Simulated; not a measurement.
Below: the magnon branches of K2NiO2, space group I4/mmm.

Method: PBEsol with U = 6 eV on Ni d; plane-wave spin-polarised DFT, collinear, PAW, exchange couplings from one run's states; PAW set soft_1. Settings: cutoff 420 eV, 10×10×5 k-mesh, Fermi-Dirac occupations, smearing width 0.05 eV, search for lower states off, 10×10×5 mesh for the sums, bands up to c96, PAW set soft 1, starting moments 0 0 0 0 1.3 -1.3 0 0 0 0 μB. The program's warnings: k point list ram cut. Functional: PBEsol with U = 6 eV on Ni d. The state is antiferromagnetic and need not be the lowest. Couplings at constrained moments. The cell is a database entry; whether it is the phase that this substance takes at low temperature was not checked, so the results belong to this structure alone. The program's own search for lower states was off in the run that this rests on.

Adiabatic magnons with no anisotropy gap and no damping. Magnon branches along the path, in meV:

| point | branch 1 | branch 2 |
| --- | --- | --- |
| Γ | 0.0 | 0.0 |
| 0.55 of the way | 0.6 | 0.6 |
| Y | 0.8 | 0.8 |
| 0.55 of the way | 1.4 | 1.4 |
| C0 | 2.1 | 2.1 |
| 0.45 of the way | 2.2 | 2.2 |
| Σ0 | 2.1 | 2.1 |
| 0.55 of the way | 1.4 | 1.4 |
| Γ | 0.0 | 0.0 |
| 0.45 of the way | 1.2 | 1.2 |
| Z | 2.2 | 2.2 |
| 0.45 of the way | 1.3 | 1.3 |
| A0 | 0.8 | 0.8 |

The magnon branches as a text plot (rows in meV; labels by their first letter):

```
    2.2 |                ******** **                 **
    2.1 |               *        *  *               *  *
    2.0 |                            *
    1.9 |              *                           *
    1.8 |                                               *
    1.7 |             *               *           *
    1.6 |                                                *
    1.5 |                                        *
    1.4 |                              *
    1.3 |            *                                    *
    1.3 |           *                           *
    1.2 |                               *
    1.1 |                                                  *
    1.0 |          *
    0.9 |        **                                         *
    0.8 |      **                        *                      *
    0.7 |     *                                *             * *
    0.6 |    *                                                *
    0.5 |   *                             *   *
    0.4 |
    0.3 |  *
    0.2 | *                                * *
    0.1 |*
    0.0 |                                   *
         Γ       Y      C        Σ          Γ        Z          A
```

What are the main numbers here, and why do they look so?

Without anisotropy a common turn of all spins costs nothing, so the lowest branch starts at zero at Γ. It rises linearly in q, as in an antiferromagnet. The highest branch reaches 2.23 meV on this path, at Z. No branch goes negative on this path.

Measured cost: 35 min on 4 threads of Arm Neoverse V2, shared host (SCF, exchange couplings and bands, from a saved state, PBEsol+U, spin-polarised, K2NiO2, 10 atoms, k-mesh 10×10×5, cutoff 420 eV). The earlier runs whose files it reads are not counted.

[Logs and program files are shortened in this print: banners, set-up blocks, solver, clock and traceback lines can be left out without a mark of their own.]

[Logs are printed without paths, hosts, clocks, repeated set-up lines and the standing remarks that a program may print on its own settings, such as how far it seeks lower states.]

[Hosts, paths, dates, database ids (printed as entryN), source tags and the programs' standing remarks are cut or masked in the printed files.]

[Where a cell is said to come from a database of computed structures, the database is the Materials Project.]
